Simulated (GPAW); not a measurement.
## A GW chain in GPAW: CsPbF3 (Pm-3m)

Aim: the G0W0 gap of CsPbF3 (Pm-3m) on LDA, step by step.

Main program and level: GPAW 26.7.0; LDA and many-body steps on it, plane waves.

**1. The structure**

It takes space group Pm-3m (No. 221, cubic). Conventional cell: a = 4.775 Å, b = 4.775 Å, c = 4.775 Å, α = 90.00°, β = 90.00°, γ = 90.00°. Nearest to Cs lie 12 F at 3.38 Å. Nearest to Pb lie 6 F at 2.39 Å. F has 2 Pb at 2.39 Å and 4 Cs at 3.38 Å nearest. Farther neighbours and most contacts between anions are not listed.

Structure file:

```cif
data_structure
_symmetry_space_group_name_H-M 'Pm-3m'
_symmetry_Int_Tables_number 221
_cell_length_a 4.7748
_cell_length_b 4.7748
_cell_length_c 4.7748
_cell_angle_alpha 90.000
_cell_angle_beta 90.000
_cell_angle_gamma 90.000
_cell_volume 108.86
loop_
_atom_site_label
_atom_site_type_symbol
_atom_site_symmetry_multiplicity
_atom_site_Wyckoff_symbol
_atom_site_fract_x
_atom_site_fract_y
_atom_site_fract_z
_atom_site_occupancy
Cs1 Cs 1 b 0.50000 0.50000 0.50000 1
Pb1 Pb 1 a 0.00000 0.00000 0.00000 1
F1 F 3 d 0.50000 0.00000 0.00000 1
```

The cell and positions come from the Crystallography Open Database and are kept as given unless a step says otherwise. Spin-orbit coupling is left out unless a step names it.

**2. Ground state**

This step: GPAW 26.7.0; DFT, LDA, plane waves, PAW.

The ground-state density comes first.

The input, run.py:

```python
import json
import numpy as np
from gpaw.mpi import world
from ase import Atoms
from gpaw import GPAW, PW, FermiDirac

atoms = Atoms(['Cs', 'Pb', 'F', 'F', 'F'],
    cell=[[4.7748000000, 0.0000000000, 0.0000000000],
      [0.0000000000, 4.7748000000, 0.0000000000],
      [0.0000000000, 0.0000000000, 4.7748000000]],
    scaled_positions=[[0.5000000000, 0.5000000000, 0.5000000000],
      [0.0000000000, 0.0000000000, 0.0000000000],
      [0.5000000000, 0.0000000000, 0.0000000000],
      [0.0000000000, 0.5000000000, 0.0000000000],
      [0.0000000000, 0.0000000000, 0.5000000000]],
    pbc=(True, True, True))
calc = GPAW(mode=PW(600),
    xc='LDA',
    kpts={'size': (6, 6, 6), 'gamma': True},
    occupations=FermiDirac(0.001),
    nbands=-8,
    convergence={'density': 1e-6, 'bands': -3},
    maxiter=100,
    txt='gs.txt')
atoms.calc = calc
res = {'energy': atoms.get_potential_energy()}
kpts = calc.get_ibz_k_points()
res['kpts'] = kpts
res['eigenvalues'] = [calc.get_eigenvalues(kpt=k) for k in range(len(kpts))]
res['n_electrons'] = calc.get_number_of_electrons()
calc.write('gs.gpw')

if world.rank == 0:
    with open('result.json', 'w') as f:
        json.dump(res, f, default=lambda x: x.tolist())
```

Started as:

```sh
> mpirun -n 4 gpaw python run.py
```

Numbers of over 12 decimals in the logs are rounded to 6 here.

Log:

```text
__  _  _
 | _ |_)|_||  |
 |__||  | ||/\| - 26.7.0

Input parameters:
  mode=PW(ecut=600.0),
  convergence={'density': 1e-06, 'bands': -3},
  kpts=MonkhorstPack(size=(6, 6, 6), gamma=True),
  maxiter=100,
  nbands=-8,
  occupations=Occupations(name='fermi-dirac', width=0.001, fixmagmom=False),
  xc=XC(name='LDA')
  [... matrices ...]
Diagonalizing LCAO Hamiltonian
Converting LCAO to pw mode
    .-----------.
   /|           |
  / |           |
 *  |           |
 |  |           |
 |  |    Cs     |
 F  .-----------.
 | F           /
 |/           /
 Pb----F-----*

Atoms  # Å, Bohr magnetons
|   | symbol |        x |        y |        z |    initial magnetic moments |
| 0 |     Cs | 2.387400 | 2.387400 | 2.387400 | ( 0.0000,  0.0000,  0.0000) |
| 1 |     Pb | 0.000000 | 0.000000 | 0.000000 | ( 0.0000,  0.0000,  0.0000) |
| 2 |      F | 2.387400 | 0.000000 | 0.000000 | ( 0.0000,  0.0000,  0.0000) |
| 3 |      F | 0.000000 | 2.387400 | 0.000000 | ( 0.0000,  0.0000,  0.0000) |
| 4 |      F | 0.000000 | 0.000000 | 2.387400 | ( 0.0000,  0.0000,  0.0000) |

Unit cell  # Å
| periodic |        x |        y |        z |  lengths |    angles |
|      yes | 4.774800 | 0.000000 | 0.000000 | 4.774800 | 90.000000 |
|      yes | 0.000000 | 4.774800 | 0.000000 | 4.774800 | 90.000000 |
|      yes | 0.000000 | 0.000000 | 4.774800 | 4.774800 | 90.000000 |

Number of symmetries: 48
Symmetry operations  # r_c * U_cc + t_c -> r_c
|    | kind |            matrix            |
|  0 |  E   |  1, 0, 0,  0, 1, 0,  0, 0, 1 |
|  1 |  σ   |  1, 0, 0,  0, 1, 0,  0, 0,-1 |
|  2 |  σ   |  1, 0, 0,  0, 0, 1,  0, 1, 0 |
|  3 |  C4  |  1, 0, 0,  0, 0, 1,  0,-1, 0 |
|  4 |  C4  |  1, 0, 0,  0, 0,-1,  0, 1, 0 |
|  5 |  σ   |  1, 0, 0,  0, 0,-1,  0,-1, 0 |
|  6 |  σ   |  1, 0, 0,  0,-1, 0,  0, 0, 1 |
|  7 |  C2  |  1, 0, 0,  0,-1, 0,  0, 0,-1 |
|  8 |  σ   |  0, 1, 0,  1, 0, 0,  0, 0, 1 |
|  9 |  C2  |  0, 1, 0,  1, 0, 0,  0, 0,-1 |
| 10 |  C3  |  0, 1, 0,  0, 0, 1,  1, 0, 0 |
| 11 |  S6  |  0, 1, 0,  0, 0, 1, -1, 0, 0 |
| 12 |  S6  |  0, 1, 0,  0, 0,-1,  1, 0, 0 |
| 13 |  C3  |  0, 1, 0,  0, 0,-1, -1, 0, 0 |
| 14 |  C4  |  0, 1, 0, -1, 0, 0,  0, 0, 1 |
| 15 |  S4  |  0, 1, 0, -1, 0, 0,  0, 0,-1 |
| 16 |  C3  |  0, 0, 1,  1, 0, 0,  0, 1, 0 |
| 17 |  S6  |  0, 0, 1,  1, 0, 0,  0,-1, 0 |
| 18 |  σ   |  0, 0, 1,  0, 1, 0,  1, 0, 0 |
| 19 |  C4  |  0, 0, 1,  0, 1, 0, -1, 0, 0 |
| 20 |  C2  |  0, 0, 1,  0,-1, 0,  1, 0, 0 |
| 21 |  S4  |  0, 0, 1,  0,-1, 0, -1, 0, 0 |
| 22 |  S6  |  0, 0, 1, -1, 0, 0,  0, 1, 0 |
| 23 |  C3  |  0, 0, 1, -1, 0, 0,  0,-1, 0 |
| 24 |  S6  |  0, 0,-1,  1, 0, 0,  0, 1, 0 |
| 25 |  C3  |  0, 0,-1,  1, 0, 0,  0,-1, 0 |
| 26 |  C4  |  0, 0,-1,  0, 1, 0,  1, 0, 0 |
| 27 |  σ   |  0, 0,-1,  0, 1, 0, -1, 0, 0 |
| 28 |  S4  |  0, 0,-1,  0,-1, 0,  1, 0, 0 |
| 29 |  C2  |  0, 0,-1,  0,-1, 0, -1, 0, 0 |
| 30 |  C3  |  0, 0,-1, -1, 0, 0,  0, 1, 0 |
| 31 |  S6  |  0, 0,-1, -1, 0, 0,  0,-1, 0 |
| 32 |  C4  |  0,-1, 0,  1, 0, 0,  0, 0, 1 |
| 33 |  S4  |  0,-1, 0,  1, 0, 0,  0, 0,-1 |
| 34 |  S6  |  0,-1, 0,  0, 0, 1,  1, 0, 0 |
| 35 |  C3  |  0,-1, 0,  0, 0, 1, -1, 0, 0 |
| 36 |  C3  |  0,-1, 0,  0, 0,-1,  1, 0, 0 |
| 37 |  S6  |  0,-1, 0,  0, 0,-1, -1, 0, 0 |
| 38 |  σ   |  0,-1, 0, -1, 0, 0,  0, 0, 1 |
| 39 |  C2  |  0,-1, 0, -1, 0, 0,  0, 0,-1 |
| 40 |  σ   | -1, 0, 0,  0, 1, 0,  0, 0, 1 |
| 41 |  C2  | -1, 0, 0,  0, 1, 0,  0, 0,-1 |
| 42 |  C2  | -1, 0, 0,  0, 0, 1,  0, 1, 0 |
| 43 |  S4  | -1, 0, 0,  0, 0, 1,  0,-1, 0 |
| 44 |  S4  | -1, 0, 0,  0, 0,-1,  0, 1, 0 |
| 45 |  C2  | -1, 0, 0,  0, 0,-1,  0,-1, 0 |
| 46 |  C2  | -1, 0, 0,  0,-1, 0,  0, 0, 1 |
| 47 |  i   | -1, 0, 0,  0,-1, 0,  0, 0,-1 |

BZ-sampling:
  Number of BZ points: 216
  Number of IBZ points: 20

  Monkhorst-Pack size: [6, 6, 6]
  Monkhorst-Pack shift: [0.083333, 0.083333, 0.083333]

K-points  # in reciprocal-cell coordinates
|     |                                coordinates |     weight |
|   0 | (  0.00000000,   0.00000000,   0.00000000) | 0.00462963 |
|   1 | (  0.16666667,   0.00000000,   0.00000000) | 0.02777778 |
|   2 | (  0.16666667,   0.16666667,   0.00000000) | 0.05555556 |
|   3 | (  0.16666667,   0.16666667,   0.16666667) | 0.03703704 |
|   4 | (  0.33333333,   0.00000000,   0.00000000) | 0.02777778 |
|   5 | (  0.33333333,   0.16666667,   0.00000000) | 0.11111111 |
|   6 | (  0.33333333,   0.16666667,   0.16666667) | 0.11111111 |
|   7 | (  0.33333333,   0.33333333,   0.00000000) | 0.05555556 |
|   8 | (  0.33333333,   0.33333333,   0.16666667) | 0.11111111 |
|   9 | (  0.33333333,   0.33333333,   0.33333333) | 0.03703704 |
| ... |                                            |            |
|  19 | (  0.50000000,   0.50000000,   0.50000000) | 0.00462963 |

Plane wave coefficients: 3695
Cutoff: 600.0 eV

Spin-components: 1 (collinear spins)
Bands:           30
Projectors:      26
Spin-degeneracy: 2
Datatype:        complex128

  Storage: CPU
  Wave functions: 35_472_000 bytes (8_868_000 per core)
  Projectors: 35_472_000 bytes (8_868_000 per core)
  [... matrices ...]
Parallelization:
  kpt:    4
  domain: 1
  band:   1

Density:
  Valence electrons: 44.0
  Components: 1
  Grid points: [27 27 27]
  Charge: 0.0  # |e|

Potential:
  Grid points: [27 27 27]

species:
  Cs:
    name:    Caesium
    Z:       55.0
    valence: 9
    core:    46
    charge:  0.0  # [|e|]
    compensation charges:
      type: gauss
      rc: 0.33  # [Å]
      lmax: 2
    cutoffs:
      filter: 2.06  # [Å]
      core: 2.51  # [Å]
    projectors
    | kind |    occ | energy [eV] | rcut [Å] |
    |   5s |  2.000 |     -26.872 |    1.164 |
    |   6s |  1.000 |      -2.224 |    1.164 |
    |   5p |  6.000 |     -13.611 |    1.058 |
    |    p |        |      13.601 |    1.058 |
    |    d |        |       0.000 |    1.058 |

    Using partial waves for Cs as LCAO basis

  Pb:
    name:    Lead
    Z:       82.0
    valence: 14
    core:    68
    charge:  0.0  # [|e|]
    compensation charges:
      type: gauss
      rc: 0.38  # [Å]
      lmax: 2
    cutoffs:
      filter: 2.36  # [Å]
      core: 2.43  # [Å]
    projectors
    | kind |    occ | energy [eV] | rcut [Å] |
    |   6s |  2.000 |     -12.249 |    1.259 |
    |   6p |  2.000 |      -3.713 |    1.275 |
    |   5d | 10.000 |     -21.326 |    1.217 |
    |    s |        |      14.962 |    1.259 |
    |    p |        |      23.498 |    1.275 |
    |    d |        |       5.885 |    1.217 |

    Using partial waves for Pb as LCAO basis

  F:
    name:    Fluorine
    Z:       9.0
    valence: 7
    core:    2
    charge:  0.0  # [|e|]
    compensation charges:
      type: gauss
      rc: 0.20  # [Å]
      lmax: 2
    cutoffs:
      filter: 1.14  # [Å]
      core: 0.74  # [Å]
    projectors
    | kind |    occ | energy [eV] | rcut [Å] |
    |   2s |  2.000 |     -29.647 |    0.635 |
    |   2p |  5.000 |     -11.293 |    0.635 |
    |    s |        |      -2.435 |    0.635 |
    |    p |        |      15.918 |    0.635 |
    |    d |        |       0.000 |    0.635 |

    Using partial waves for F as LCAO basis

Reference energy: -786702.075273  # eV

eigensolver:
  PPCG
  Converge bands: -3
  niter=2

density mixing:
  MSR1-Mixer
  Pratt-step length: 0.05
  Maximum mixing coefficient: 0.75
  Old densities: 10
  SVD Regularization: 0.005
  Good broyden scale: 1.0
  Trust region scale: 1.0
  Backstep threshold: 4.0
  History deletion threshold: 6.0
  Fourier metric: weight=20.0, sigma=0.015

occupation numbers:
  Fermi-Dirac:
    width: 0.0010  # eV

poisson solver:
  ecut: 4800.0  # eV

xc functional:
  name: None

Initialization done in: 1.121 s

convergence criteria:
- Maximum integral of absolute [dens]ity change: 1e-06 electrons / valence electron
- Maximum [total energy] change in last 3 cyles: 0.0005 eV / valence electron
- Maximum integral of absolute [eigenst]ate change: 4e-08 eV^2 / valence electron
maximum number of iterations: 100

SCF iterations
|iter     |     time |      energy | eigst |  dens |
|iter:   1|  |  -26.711089 | +1.01 |       |
|iter:   2|  |  -26.207970 | +0.24 | -1.15 |
|iter:   3|  |  -24.800513 | -0.35 | -1.21 |
|iter:   4|  |  -24.758838 | -1.88 | -1.60 |
|iter:   5|  |  -24.744982 | -2.77 | -1.87 |
|iter:   6|  |  -24.745018c| -4.03 | -2.76 |
|iter:   7|  |  -24.745040c| -4.90 | -3.22 |
|iter:   8|  |  -24.745040c| -5.77 | -3.98 |
|iter:   9|  |  -24.745040c| -6.34 | -4.98 |
|iter:  10|  |  -24.745040c| -7.10 | -5.41 |
|iter:  11|  |  -24.745040c| -7.44c| -6.28c|

Converged in 11 steps
SCF loop duration: 8.394 s (0.763 s/step)
Energy contributions relative to reference atoms: (reference = -786702.075273)
  [... matrices ...]
Energy contributions:
  Kinetic:          35.124230
  Coulomb:         -35.354456
  Zero:              0.405508
  External:          0.000000
  Xc:              -24.920322
  Entropy:          -0.000000
  Spinorbit:         0.000000
  ----------------------------
  Free energy:     -24.745040
  Extrapolated:    -24.745040

dipole moment: (-48.727408, -48.727408, -48.727408)  # |e|*Ang

Fermi level: 4.801
Eigenvalues  # (at kpt = [0.000, 0.000, 0.000])
| band index |      eig [eV] | occ [0-2] |
|          0 |       -18.485 |     2.000 |
|        ... |               |           |
|         14 |        -1.545 |     2.000 |
|         15 |        -1.545 |     2.000 |
|         16 |         0.104 |     2.000 |
|         17 |         0.104 |     2.000 |
|         18 |         0.104 |     2.000 |
|         19 |         0.255 |     2.000 |
|         20 |         0.255 |     2.000 |
|         21 |         0.255 |     2.000 |
|         22 |         8.176 |     0.000 |
|         23 |         8.387 |     0.000 |
|         24 |         8.387 |     0.000 |
|         25 |        10.216 |     0.000 |
|         26 |        10.216 |     0.000 |
|         27 |        10.216 |     0.000 |
|         28 |        10.671 |     0.000 |
|         29 |        10.671 |     0.000 |

Gap: 2.393 eV
Transition (v -> c):
  (s=0, k=19, n=21, [0.50, 0.50, 0.50]) -> (s=0, k=19, n=22, [0.50, 0.50, 0.50])
No difference between direct/indirect transitions
# Writing to gs.gpw (mode='')
  [... matrices ...]
```

It took 11 s on 4 MPI ranks of Arm Neoverse V2, shared host; peak memory 0.78 GiB.

Numbers from this step:

| Item | Value |
| --- | --- |
| total energy | -24.75 eV |
| gap | 2.393 eV |
| k of the valence top | 0.5, 0.5, 0.5 |
| k of the conduction bottom | 0.5, 0.5, 0.5 |
| least direct gap | 2.393 eV |

The gap is direct, at (0.500, 0.500, 0.500).

**3. Empty states on the mesh, 2×2×2 mesh, 139 bands**

The sums over transitions need many empty states on a uniform mesh; this step solves for them.

The input, run.py:

```python
import json
import numpy as np
from gpaw.mpi import world
from gpaw import GPAW

calc = GPAW('gs.gpw').fixed_density(kpts={'size': (2, 2, 2), 'gamma': True},
    nbands=162,
    convergence={'bands': 139},
    txt='nscf.txt')
calc.write('full.gpw', mode='all')
res = {}
kpts = calc.get_ibz_k_points()
res['kpts'] = kpts
res['eigenvalues'] = [calc.get_eigenvalues(kpt=k) for k in range(len(kpts))]
res['n_electrons'] = calc.get_number_of_electrons()

if world.rank == 0:
    with open('result.json', 'w') as f:
        json.dump(res, f, default=lambda x: x.tolist())
```

Started as:

```sh
> mpirun -n 4 gpaw python run.py
```

Log:

```text
Diagonalizing LCAO Hamiltonian
Converting LCAO to pw mode
convergence criteria:
- Maximum integral of absolute [eigenst]ate change: 4e-08 eV^2 / valence electron
maximum number of iterations: 100

SCF iterations
|iter     |     time |      energy | eigst |  dens |
|iter:   1|  |             | +4.09 |       |
|iter:   2|  |             | +2.87 |       |
|iter:   3|  |             | +1.81 |       |
[...]
|iter:  15|  |             | -6.99 |       |
|iter:  16|  |             | -7.34 |       |
|iter:  17|  |             | -7.71c|       |
SCF steps: 17
  __  _  _
 | _ |_)|_||  |
 |__||  | ||/\| - 26.7.0

Input parameters:
  mode=PW(ecut=600.0),
  convergence={'bands': 139},
  gpts=array([27, 27, 27]),
  kpts=MonkhorstPack(size=(2, 2, 2), gamma=True),
  maxiter=100,
  nbands=162,
  occupations=Occupations(name='fermi-dirac', width=0.001, fixmagmom=False),
  parallel={},
  xc=XC(name='LDA')
# Writing to full.gpw (mode='all')
  [... matrices ...]

timing:  # [seconds]
  Total: 0.030  # ━━━━━━━━━━━━━━━━━━━━━━━━━━━━━━━━━━━━━━━━━━━━━━━━━━━━━━━━━━━
```

Wall time 20 s (4 MPI ranks); peak memory 0.92 GiB; 78 s of CPU time.

Numbers from this step:

- gap: 2.393 eV
- k of the valence top: 0.5, 0.5, 0.5
- k of the conduction bottom: 0.5, 0.5, 0.5
- least direct gap: 2.393 eV
- k points computed: 4
- lowest point of the top converged band, above the valence top: 53.4217 eV

On this mesh the gap is 2.393 eV.

(Part 1 of 2 ends here.)

[Paths, hosts, dates, memory and timing lines, banners, echoed tables and standing remarks are left out of the program output.]

[Logs are printed without paths, hosts, clocks, repeated set-up lines and the standing remarks that a program may print on its own settings, such as how far it seeks lower states.]

[Runs of the session that timed out or met a known fault of the program may be left out.]

[Hosts, paths, dates, database ids (printed as entryN), source tags and the programs' standing remarks are cut or masked in the printed files.]
